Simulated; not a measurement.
**How the geometry moves the gap of YVO4 (I4_1/amd)**

Aim: gaps of YVO4 (I4_1/amd) at the database cell and after a full relaxation.

Program: an electronic-structure code. Level of theory: r2SCAN, HSE06 and G0W0, plane waves, PAW. Results are calculated unless marked as measured.

### Step 1. Starting point

Symmetry: I4_1/amd, No. 141, tetragonal system. The conventional cell has a = 7.118 Å, b = 7.118 Å, c = 6.289 Å, α = 90.00°, β = 90.00°, γ = 90.00°. Y has 8 O at 2.30 to 2.43 Å nearest. Nearest to V lie 4 O at 1.71 Å. Nearest to O lie 1 V at 1.71 Å and 2 Y at 2.30 to 2.43 Å. Farther neighbours and most contacts between anions are not listed.

The cell and positions come from the Crystallography Open Database and are kept as given unless a step says otherwise. The default PAW set here is soft_2. Its files were made with PBE.

### Step 2. r2SCAN bands at the given cell

The cheap functional maps the bands first; the places of the edges decide which points the dearer methods must see.

This step: DFT, r2SCAN, plane waves, PAW.

input.yaml reads:

```yaml
crystal:
  lattice:
    - [-3.55915, 3.55915, 3.14465]
    - [3.55915, -3.55915, 3.14465]
    - [3.55915, 3.55915, -3.14465]
  atoms:
    - { symbol: "Y", position: [0.75, 0.25, 0.5] }
    - { symbol: "Y", position: [0.0, 0.0, 0.0] }
    - { symbol: V, position: [0.5, 0.5, 0.0] }
    - { symbol: V, position: [0.25, 0.75, 0.5] }
    - { symbol: O, position: [0.51, 0.3258, 0.1842] }
    - { symbol: O, position: [0.0758, 0.3916, 0.3158] }
    - { symbol: O, position: [0.1416, 0.3258, 0.8158] }
    - { symbol: O, position: [0.0758, 0.76, 0.6842] }
    - { symbol: O, position: [0.24, 0.9242, 0.3158] }
    - { symbol: O, position: [0.6742, 0.49, 0.8158] }
    - { symbol: O, position: [0.6084, 0.9242, 0.6842] }
    - { symbol: O, position: [0.6742, 0.8584, 0.1842] }
kpoints:
  mp_grid: { grid: [6, 6, 6] }
  band_path:
    path:
      - [[0.0, 0.0, 0.0], [0.0, 0.0, 0.5], [-0.5, 0.5, 0.5], [0.0, 0.0, 0.0], [0.44516056, 0.44516056, -0.44516056]]
      - [[-0.44516056, 0.55483944, 0.44516056], [-0.5, 0.5, 0.5]]
      - [[0.0, 0.0, 0.5], [0.25, 0.25, 0.25], [0.0, 0.5, 0.0], [0.0, 0.0, 0.0]]
    npoints: 10
hamiltonian:
  xc: r2scan
scf:
  occupations: { method: fermi_dirac, width: 0.02 }
  n_extra_bands: 8
output:
  eigenvalues: true
  forces: true
  stress: true
  write_density: true
  write_potential: true
  elf: true
  volumetric_format: npy
```

Launch:

```console
> dft run input.yaml --threads 3 --pin off --max-ram 92160MiB --backend cuda --events-out ev --progress --plain --runs-dir out --devices 1 --max-vram 13GiB
```

Numbers of over 12 decimals in the logs are rounded to 6 here.

Log:

```text
scf.n_extra_bands = 8 over 48 filled bands (N_el = 96.0): the run solves 56 bands
GPUs: using 1 of 1 available (devices: 1).
Engine: dft, x86_64-unknown-linux-gnu
Pseudopotentials: kind: paw
Pseudopotential: Y, paw, valence charge 11, recommended cutoff 500 eV (meta_gga), Y.paw
Pseudopotential: V, paw, valence charge 13, recommended cutoff 500 eV (meta_gga), V.paw
Pseudopotential: O, paw, valence charge 6, recommended cutoff 500 eV (meta_gga), O.paw
Functional definition: r2SCAN
  parameter k0 = 0.174
  parameter k1 = 0.065
  parameter a1 = 4.9479
  exchange = r2scan_x(k0 = k0, k1 = k1, a1 = a1)
  correlation = r2scan_c
device memory: the entry about to start is reckoned to put 4.4 GiB on a device that reports 51.6 GiB free (of which the cap on the GPU budget leaves the run 13.0 GiB)
GPU FFT provider: cuFFT
GPU libraries: cuBLAS 13.8.2, cuFFT 12.4.0, cuSOLVER 12.3.4
Crystal: 12 atoms, lattice volume = 159.340 Å³
Basis set: ecut = 500 eV, 4023 PW (Γ), exchange–correlation on 180×180×180 points (64 copies of the dense FFT grid, shifted against one another)
Bands: 56, of which v1, the nominal top of the filled ones, is band 48 counted from 1 (47 counted from 0)
Symmetry: 16 space group operations
Space group: I41/amd (ITA 141), of the structure as read, at distance tolerance 5.4e-5 Å
k-points: 30 of 216
Non-local potential: Y, projectors of the file, l = 0: 3, l = 1: 2, l = 2: 2, l = 3: 1
Non-local potential: V, projectors of the file, l = 0: 3, l = 1: 2, l = 2: 3, l = 3: 1
Non-local potential: O, projectors of the file, l = 0: 2, l = 1: 2, l = 2: 1
PAW form: soft (Blöchl's): semilocal exchange-correlation on the pseudo side does not see the compensation charge
PAW frozen core: Y, regenerated for the run's functional (the file was generated under x = pbe(κ = 0.804, μ = 0.219515), c = pbe(β = 0.066725))
PAW frozen core: V, regenerated for the run's functional (the file was generated under x = pbe(κ = 0.804, μ = 0.219515), c = pbe(β = 0.066725))
PAW frozen core: O, regenerated for the run's functional (the file was generated under x = pbe(κ = 0.804, μ = 0.219515), c = pbe(β = 0.066725))
PAW one-centre angular grid: Y, 590 points (default); XC on 160 Gauss nodes
PAW one-centre angular grid: V, 590 points (default); XC on 160 Gauss nodes
PAW one-centre angular grid: O, 302 points (default); XC on 160 Gauss nodes
Initial density: superposition of atomic densities (neutral atoms: chi_scale 0, normalization atom), corrected by the library's trained network
Initial wavefunctions: pseudopotential atomic-orbital guess
GPU buffer pool allocated for 91125 grid points (all kernels)
GPU transforms: local potential and band sums: pruned to the plane-wave sphere, on 45×45×45
[...]
SCF iter   7: F=—  HF=-18121.012257 eV  |F-HF|=—  |Δ(HF+E_count)|=   1.43e-4  Δρ=1.37e-4  dr2=3.85e-5  dr2_τ=4.48e-7  ethr=2.08e-7  ⟨swp⟩=2.0  Hψ=1750  notcnv=0  defer=113
SCF iter   8: F=—  HF=-18121.012423 eV  |F-HF|=—  |Δ(HF+E_count)|=   1.66e-4  Δρ=2.23e-5  dr2=1.06e-6  dr2_τ=1.11e-8  ethr=4.01e-8  ⟨swp⟩=2.0  Hψ=1844  notcnv=0  defer=113
SCF iter   9: F=-18121.012422 eV  HF=-18121.012423 eV  |F-HF|=5.06e-8  |Δ(HF+E_count)|=   1.04e-7  Δρ=5.39e-6  dr2=5.97e-8  dr2_τ=9.28e-10  ethr=1.04e-10  ⟨swp⟩=13.7  Hψ=11994  notcnv=0
SCF 1 converged in 9 iterations: F = -18121.012422 eV  dr2 = 5.97e-8
[...]
device memory: the entry about to start is reckoned to put 2.6 GiB on a device that reports 47.1 GiB free (of which the cap on the GPU budget leaves the run 13.0 GiB)
NSCF: frozen V_eff on 83 k-points
SCF converged after 9 iterations
Free energy (F): -18121.012422 eV
Harris-Foulkes:  -18121.012423 eV  (|F-HF|=5.06e-8)
Internal energy: -18121.012422 eV  (E = F + TS)
E sigma→0 (E₀):  -18121.012422 eV
Fermi energy:    7.579960 eV
--- Per-component energies (eV) ---
  E_band       = -943.819628
  E_kinetic    = 2693.330283
  E_local      = -7290.866394  (includes V_loc(G=0)·N_el)
  E_nonlocal   = 373.648211
  E_hartree    = 2816.216142
  E_xc         = -1180.358768
  E_vxc        = -1665.530746  (∫ρ·V_xc dr)
  E_paw        = -9198.304951  (= ΣΔE_a)
  E_vpaw       = -791.999824  (= ΣTr[D̂ρ^β])
  E_aug_tail   = 0.008727  (compensation charges beyond the density's cutoff)
  E_vtau       = 105.147717  (kinetic-family band-sum trace: ∫τ·v_τ [+ j·A + Jᵃ·Aᵃ] dr)
  E_ewald      = -6333.590677
  E_core_change = -1.094996  (= ΣΔE_core)
  E_smearing   = -0.000000  (= −TS)
  E_closure    = -0.000000  (closes the sum)
  Σ components = -18121.012422   (vs F -18121.012422, Δ=0.00e0)
--- Forces (eV/Å), atoms counted from 1 ---
  atom   1  Y      0.00000000    -0.00000000     0.00000000
  atom   2  Y      0.00000000    -0.00000000     0.00000000
  atom   3  V      0.00000000     0.00000000     0.00000000
  atom   4  V      0.00000000     0.00000000     0.00000000
  atom   5  O     -0.00000000    -0.08015367     0.09610009
  atom   6  O      0.08015367     0.00000000     0.09610009
  atom   7  O      0.00000000     0.08015367     0.09610009
  atom   8  O     -0.08015367     0.00000000     0.09610009
  atom   9  O     -0.00000000     0.08015367    -0.09610009
  atom  10  O      0.08015367     0.00000000    -0.09610009
  atom  11  O      0.00000000    -0.08015367    -0.09610009
  atom  12  O     -0.08015367    -0.00000000    -0.09610009
  max |Σ_I F_I| component: 4.16e-17 eV/Å
--- Stress (GPa, compression-positive) ---
        0.140123       0.000000       0.000000
        0.000000       0.140123      -0.000000
       -0.000000      -0.000000      -0.396257
  P = ⅓ Tr σ = -0.0387 GPa (-0.387 kbar)
--- Band table (eV; the first three rows and the last of 30) ---
  k-point 0: bands = [... 44 lower, 5.5094, 5.5160, 5.5160, 5.9044, 9.2256, 9.9473, 10.1501, 10.1658, ... 4 higher]
  k-point 1: bands = [... 44 lower, 5.4258, 5.4537, 5.5270, 5.8453, 9.3435, 9.9477, 10.1016, 10.2060, ... 4 higher]
  k-point 2: bands = [... 44 lower, 5.2235, 5.3145, 5.5170, 5.6862, 9.6393, 9.9591, 10.0084, 10.2298, ... 4 higher]
  k-point 29: bands = [... 44 lower, 5.0933, 5.0933, 5.3481, 5.3481, 9.9737, 9.9737, 10.2169, 10.2169, ... 4 higher]
```

Elapsed: 10 s, on 1 × NVIDIA H100 80GB HBM3 (shared by 6 runs) with 3 threads of AMD EPYC 7R13 (Zen 3), shared host; peak memory 1.3 GiB; 12 s of CPU time.

Reading the cycles: dr2 is the Hartree energy of the density residual (eV), the measure of convergence; HF is the Harris–Foulkes estimate of the energy, which meets the free energy F at convergence.

Numbers from this step:

| Quantity | Value |
| --- | --- |
| pressure | -0.03867 GPa |
| filled bands | 48 |
| gap | 3.321 eV |
| valence top at | k = (0.045, 0.045, -0.045) |
| conduction bottom at | Γ |
| least direct gap | 3.321 eV |

The gap is indirect, with the least direct gap 0.000 eV higher.

### Step 3. Relaxing cell and ions

Gaps follow bond lengths, so the structure is brought to rest first.

input.yaml, the sections that differ from step 2:

```yaml
kpoints:
  mp_grid: { grid: [4, 4, 4] }
scf:
  occupations: { method: fermi_dirac, width: 0.02 }
relax:
  f_tol: 0.01
  max_steps: 60
  cell: {}
# crystal, hamiltonian: as in step 2
# output: removed
```

Log:

```text
GPUs: using 1 of 1 available (devices: 1).
[...]
GPU FFT provider: cuFFT
GPU libraries: cuBLAS 13.8.2, cuFFT 12.4.0, cuSOLVER 12.3.4
Crystal: 12 atoms, lattice volume = 159.340 Å³
Basis set: ecut = 500 eV, 4023 PW (Γ), exchange–correlation on 180×180×180 points (64 copies of the dense FFT grid, shifted against one another)
Bands: 60, of which v1, the nominal top of the filled ones, is band 48 counted from 1 (47 counted from 0)
Symmetry: 16 space group operations
[...]
k-points: 13 of 64
[...]
GPU buffer pool allocated for 91125 grid points (all kernels)
[...]
SCF iter   1: F=—  HF=-18120.950174 eV  |F-HF|=—  |Δ(HF+E_count)|=         —  Δρ=2.54e-2  dr2=1.29e0  dr2_τ=7.44e-1  ethr=1.77e-3  ⟨swp⟩=5.5  Hψ=2620  notcnv=0  defer=1
[...]
SCF iter   3: F=—  HF=-18121.014353 eV  |F-HF|=—  |Δ(HF+E_count)|=   1.44e-1  Δρ=4.16e-3  dr2=2.01e-2  dr2_τ=1.18e-3  ethr=1.22e-3  ⟨swp⟩=2.1  Hψ=1036  notcnv=0  defer=36
automatic band count: iteration 3 solves 55 bands in place of 60: the levels show a gap, and the empty bands left out lie too high to hold charge; the band table lists the bands solved (type scf.n_extra_bands for more)
SCF iter   4: F=—  HF=-18121.015629 eV  |F-HF|=—  |Δ(HF+E_count)|=   1.28e-3  Δρ=3.71e-3  dr2=2.62e-2  dr2_τ=1.09e-3  ethr=2.09e-5  ⟨swp⟩=2.1  Hψ=1345  notcnv=0  defer=36
[...]
SCF iter   9: F=-18121.012406 eV  HF=-18121.012406 eV  |F-HF|=1.81e-8  |Δ(HF+E_count)|=   2.26e-8  Δρ=3.31e-6  dr2=2.27e-8  dr2_τ=3.87e-10  ethr=1.04e-10  ⟨swp⟩=4.0  Hψ=2271  notcnv=0
SCF 1 converged in 9 iterations: F = -18121.012406 eV  dr2 = 2.27e-8
[...]
relax step   1: F+E_penalty+E_count = -18121.01240560 eV  Δ(F+E_penalty+E_count) = +0.000e0 eV  max|allowed force component| = 9.611e-2 eV/Å  Δτ_max = 0.0000 Å  P = -0.039 GPa  Ω = 159.340 Å³  (9 SCF iters, dr2 threshold 1.00e-7 eV, accepted)
[...]
relax step   2: F+E_penalty+E_count = -18121.01370983 eV  Δ(F+E_penalty+E_count) = -1.304e-3 eV  max|allowed force component| = 1.310e-2 eV/Å  Δτ_max = 0.0038 Å  P = -0.313 GPa  Ω = 159.980 Å³  energy of the carried Pulay correction = -4.267e-4 eV  (6 SCF iters, dr2 threshold 5.77e-7 eV, accepted)
[...]
relax step   4: F+E_penalty+E_count = -18121.01455162 eV  Δ(F+E_penalty+E_count) = -2.888e-4 eV  max|allowed force component| = 3.985e-3 eV/Å  Δτ_max = 0.0000 Å  P = -0.030 GPa  Ω = 159.704 Å³  stress off target by 4.66e-2 GPa  SCF on the basis re-selected at this cell (its energy is not comparable with the rows above)  (6 SCF iters)
basis re-selected at this cell: Δ(F+E_penalty+E_count) = -2.888e-4 eV, ΔP = -0.001 GPa vs the last step (what re-selecting the basis moved, of the pressure what is left beyond the Pulay correction that the steps carried, after the strain that the cell walked since its last selection, with what the two solves' SCF thresholds leave and, on support functions, any second-order correction that the steps lacked; it is no m [...]
SCF converged after 6 iterations
Free energy (F): -18121.014552 eV
[...]
Internal energy: -18121.014552 eV  (E = F + TS)
E sigma→0 (E₀):  -18121.014552 eV
Fermi energy:    7.554270 eV
[...]
--- Forces (eV/Å), atoms counted from 1 ---
  atom   1  Y      0.00000000    -0.00000000     0.00000000
  atom   2  Y      0.00000000    -0.00000000     0.00000000
  atom   3  V      0.00000000    -0.00000000     0.00000000
  atom   4  V      0.00000000     0.00000000     0.00000000
  atom   5  O     -0.00000000    -0.00290151     0.00398507
  atom   6  O      0.00290151     0.00000000     0.00398507
  atom   7  O      0.00000000     0.00290151     0.00398507
  atom   8  O     -0.00290151     0.00000000     0.00398507
  atom   9  O     -0.00000000     0.00290151    -0.00398507
  atom  10  O      0.00290151     0.00000000    -0.00398507
  atom  11  O     -0.00000000    -0.00290151    -0.00398507
  atom  12  O     -0.00290151     0.00000000    -0.00398507
  max |Σ_I F_I| component: 3.47e-18 eV/Å
--- Stress (GPa, compression-positive) ---
       -0.046560       0.000000      -0.000000
        0.000000      -0.046560      -0.000000
        0.000000       0.000000       0.004163
  P = ⅓ Tr σ = -0.0297 GPa (-0.297 kbar)
--- Band table (eV; the first three rows and the last of 13) ---
  k-point 0: bands = [... 44 lower, 5.4740, 5.4910, 5.4910, 5.8789, 9.2191, 9.9432, 10.1527, 10.1710, ... 8 higher]
  k-point 1: bands = [... 44 lower, 5.3066, 5.3650, 5.4945, 5.7497, 9.4713, 9.9460, 10.0550, 10.2371, ... 8 higher]
  k-point 2: bands = [... 44 lower, 5.1085, 5.1085, 5.5150, 5.5150, 9.9152, 9.9152, 10.0609, 10.0609, ... 8 higher]
  k-point 12: bands = [... 44 lower, 5.0683, 5.0683, 5.3149, 5.3149, 9.9718, 9.9718, 10.2178, 10.2178, ... 8 higher]
--- Relaxed structure (3 steps of the walk, 3 accepted, 1 SCFs on fresh bases) ---
  F+E_penalty+E_count = -18121.01455162 eV   max|allowed force component| = 3.985e-3 eV/Å   (the final SCF, on the basis selected at the relaxed cell)
  cell:  # Å, volume = 159.7038 Å³
    - [-3.564843, 3.564843, 3.141770]
    - [3.564843, -3.564843, 3.141770]
    - [3.564843, 3.564843, -3.141770]
  atoms:
    - { symbol: Y, position: [0.750000, 0.250000, 0.500000] }
    - { symbol: Y, position: [0, 0, 0] }
    - { symbol: V, position: [0.500000, 0.500000, 0] }
    - { symbol: V, position: [0.250000, 0.750000, 0.500000] }
    - { symbol: O, position: [0.510404, 0.326359, 0.184044] }
    - { symbol: O, position: [0.076359, 0.392315, 0.315956] }
    - { symbol: O, position: [0.142315, 0.326359, 0.815956] }
    - { symbol: O, position: [0.076359, 0.760404, 0.684044] }
    - { symbol: O, position: [0.239596, 0.923641, 0.315956] }
    - { symbol: O, position: [0.673641, 0.489596, 0.815956] }
    - { symbol: O, position: [0.607685, 0.923641, 0.684044] }
    - { symbol: O, position: [0.673641, 0.857685, 0.184044] }
```

The job ended after 17 s (1 × NVIDIA H100 80GB HBM3 (shared by 6 runs) with 3 threads; peak memory 1 GiB; 10 s of CPU time).

Relaxation path:

```csv
step,energy less that of the first step (eV),largest force component (eV/Å),pressure (GPa),volume (Å³)
1,0.0000,0.0961,-0.04,159.34
2,-0.0013,0.0131,-0.31,159.98
3,-0.0019,0.0039,-0.03,159.70
4*,-0.0021,0.0040,-0.03,159.70
```

Relaxation steps marked * repeat the geometry before them on a plane-wave basis chosen anew for their cell, so energy and pressure can jump there.

The run keeps the 16 symmetry operations that it works with, so distortions that break them were not tested.

```csv
"conventional cell, symmetrised",before,after,change
a (Å),7.118,7.130,+0.2 %
b (Å),7.118,7.130,+0.2 %
c (Å),6.289,6.284,-0.1 %
volume (Å³/atom),13.28,13.31,+0.2 %
```

### Step 4. r2SCAN at the relaxed cell

input.yaml reads:

```yaml
crystal:
  lattice:
    - [-3.5648426472, 3.5648426472, 3.1417704789]
    - [3.5648426472, -3.5648426472, 3.1417704789]
    - [3.5648426472, 3.5648426472, -3.1417704789]
  atoms:
    - { symbol: "Y", position: [0.75, 0.25, 0.5] }
    - { symbol: "Y", position: [0.0, 0.0, 0.0] }
    - { symbol: V, position: [0.5, 0.5, 0.0] }
    - { symbol: V, position: [0.25, 0.75, 0.5] }
    - { symbol: O, position: [0.5104036452, 0.326359306, 0.1840443391] }
    - { symbol: O, position: [0.076359306, 0.3923149669, 0.3159556609] }
    - { symbol: O, position: [0.1423149669, 0.326359306, 0.8159556609] }
    - { symbol: O, position: [0.076359306, 0.7604036452, 0.6840443391] }
    - { symbol: O, position: [0.2395963548, 0.923640694, 0.3159556609] }
    - { symbol: O, position: [0.673640694, 0.4895963548, 0.8159556609] }
    - { symbol: O, position: [0.6076850331, 0.923640694, 0.6840443391] }
    - { symbol: O, position: [0.673640694, 0.8576850331, 0.1840443391] }
kpoints:
  mp_grid: { grid: [6, 6, 6] }
  band_path:
    path:
      - [[0.0, 0.0, 0.0], [0.0, 0.0, 0.5], [-0.5, 0.5, 0.5], [0.0, 0.0, 0.0], [0.44516056, 0.44516056, -0.44516056]]
      - [[-0.44516056, 0.55483944, 0.44516056], [-0.5, 0.5, 0.5]]
      - [[0.0, 0.0, 0.5], [0.25, 0.25, 0.25], [0.0, 0.5, 0.0], [0.0, 0.0, 0.0]]
    npoints: 10
hamiltonian:
  xc: r2scan
scf:
  occupations: { method: fermi_dirac, width: 0.02 }
  n_extra_bands: 8
output:
  eigenvalues: true
  forces: true
  stress: true
```

Log:

```text
[...]
GPUs: using 1 of 1 available (devices: 1).
[...]
GPU FFT provider: cuFFT
GPU libraries: cuBLAS 13.8.2, cuFFT 12.4.0, cuSOLVER 12.3.4
Crystal: 12 atoms, lattice volume = 159.704 Å³
Basis set: ecut = 500 eV, 4055 PW (Γ), exchange–correlation on 180×180×180 points (64 copies of the dense FFT grid, shifted against one another)
[...]
k-point 0: bands = [... 44 lower, 5.4740, 5.4910, 5.4910, 5.8789, 9.2192, 9.9432, 10.1527, 10.1711, ... 4 higher]
  k-point 1: bands = [... 44 lower, 5.4014, 5.4293, 5.4960, 5.8200, 9.3378, 9.9434, 10.1031, 10.2109, ... 4 higher]
  k-point 2: bands = [... 44 lower, 5.1999, 5.2911, 5.4892, 5.6618, 9.6350, 9.9549, 10.0069, 10.2335, ... 4 higher]
  k-point 29: bands = [... 44 lower, 5.0683, 5.0683, 5.3148, 5.3148, 9.9719, 9.9719, 10.2179, 10.2179, ... 4 higher]
[key lines of the parts left out:]
SCF converged after 9 iterations
Free energy (F): -18121.014485 eV
Fermi energy:    7.564091 eV
P = ⅓ Tr σ = -0.0291 GPa (-0.291 kbar)
```

Elapsed: 13 s, on 1 × NVIDIA H100 80GB HBM3 (shared by 6 runs) with 3 threads; peak memory 1.2 GiB.

This step gave:

```
pressure             : -0.02915 GPa
gap                  : 3.340 eV
valence top at       : k = (0.045, 0.045, -0.045)
conduction bottom at : Γ
least direct gap     : 3.340 eV
```

The gap is indirect, with the least direct gap 0.000 eV higher.

### Step 5. HSE06 at the relaxed cell

The screened hybrid is the usual rung above semilocal functionals: a quarter of exact exchange, cut off beyond a few ångström.

This step: DFT, HSE06, plane waves, PAW.

input.yaml, as its differences from that of step 4:

```diff
@@ -19,13 +19,18 @@
 kpoints:
-  mp_grid: { grid: [6, 6, 6] }
+  mp_grid: { grid: [4, 4, 4] }
   band_path:
     path:
-      - [[0.0, 0.0, 0.0], [0.0, 0.0, 0.5], [-0.5, 0.5, 0.5], [0.0, 0.0, 0.0], [0.44516056, 0.44516056, -0.44516056]]
-      - [[-0.44516056, 0.55483944, 0.44516056], [-0.5, 0.5, 0.5]]
-      - [[0.0, 0.0, 0.5], [0.25, 0.25, 0.25], [0.0, 0.5, 0.0], [0.0, 0.0, 0.0]]
-    npoints: 10
+      - [0.0, 0.0, 0.0]
+      - [0.0, 0.0, 0.5]
+      - [-0.5, 0.5, 0.5]
+      - [0.44516056, 0.44516056, -0.44516056]
+      - [-0.44516056, 0.55483944, 0.44516056]
+      - [0.25, 0.25, 0.25]
+      - [0.0, 0.5, 0.0]
+      - [0.044516056, 0.044516056, -0.044516056]
+    npoints: 1
 hamiltonian:
-  xc: r2scan
+  xc: hse06
 scf:
-  occupations: { method: fermi_dirac, width: 0.02 }
+  occupations: { method: fixed }
   n_extra_bands: 8
@@ -33,3 +38 @@
   eigenvalues: true
-  forces: true
-  stress: true
```

Log:

```text
[...]
GPUs: using 1 of 1 available (devices: 1).
[...]
davidson cushion auto → on  (no smearing: the cushion is to keep the highest requested band from converging to the state above it; pin scf.eigensolver.cushion to override)
[...]
GPU FFT provider: cuFFT
GPU libraries: cuBLAS 13.8.2, cuFFT 12.4.0, cuSOLVER 12.3.4
Crystal: 12 atoms, lattice volume = 159.704 Å³
Basis set: ecut = 420 eV, 3111 PW (Γ)
[...]
Fermi energy:    5.193612 eV
[...]
--- Band table (eV; the first three rows and the last of 13) ---
  k-point 0: bands = [... 44 lower, 4.7519, 4.7874, 4.7874, 5.1936, 9.6843, 10.5130, 10.7337, 10.7338, ... 4 higher]
  k-point 1: bands = [... 44 lower, 4.5962, 4.6529, 4.7850, 5.0545, 9.9531, 10.5103, 10.6208, 10.8121, ... 4 higher]
  k-point 2: bands = [... 44 lower, 4.3730, 4.3730, 4.8063, 4.8063, 10.4568, 10.4568, 10.6172, 10.6172, ... 4 higher]
  k-point 12: bands = [... 44 lower, 4.3416, 4.3416, 4.5932, 4.5932, 10.5401, 10.5401, 10.7948, 10.7948, ... 4 higher]
[key lines of the parts left out:]
Free energy (F): -18079.208321 eV
```

Elapsed: 58 s, on 1 × NVIDIA H100 80GB HBM3 (shared by 6 runs) with 3 threads; peak memory 1.8 GiB; 85 s of CPU time.

This step gave:

- gap: 4.490 eV
- valence top at: k = (0.045, 0.045, -0.045)
- conduction bottom at: Γ
- least direct gap: 4.491 eV

The gap stands +1.15 eV against r2SCAN.

(Continued in part 2 of 2.)

[Paths, hosts, dates, memory and timing lines, banners, echoed tables and standing remarks are left out of the program output.]

[Logs are printed without paths, hosts, clocks, repeated set-up lines and the standing remarks that a program may print on its own settings, such as how far it seeks lower states.]

[Runs of the session that timed out or met a known fault of the program may be left out.]

[Cells called generated may have been cut or substituted from an entry of the Crystallography Open Database or the Materials Project.]

[Hosts, paths, dates, database ids (printed as entryN), source tags and the programs' standing remarks are cut or masked in the printed files.]
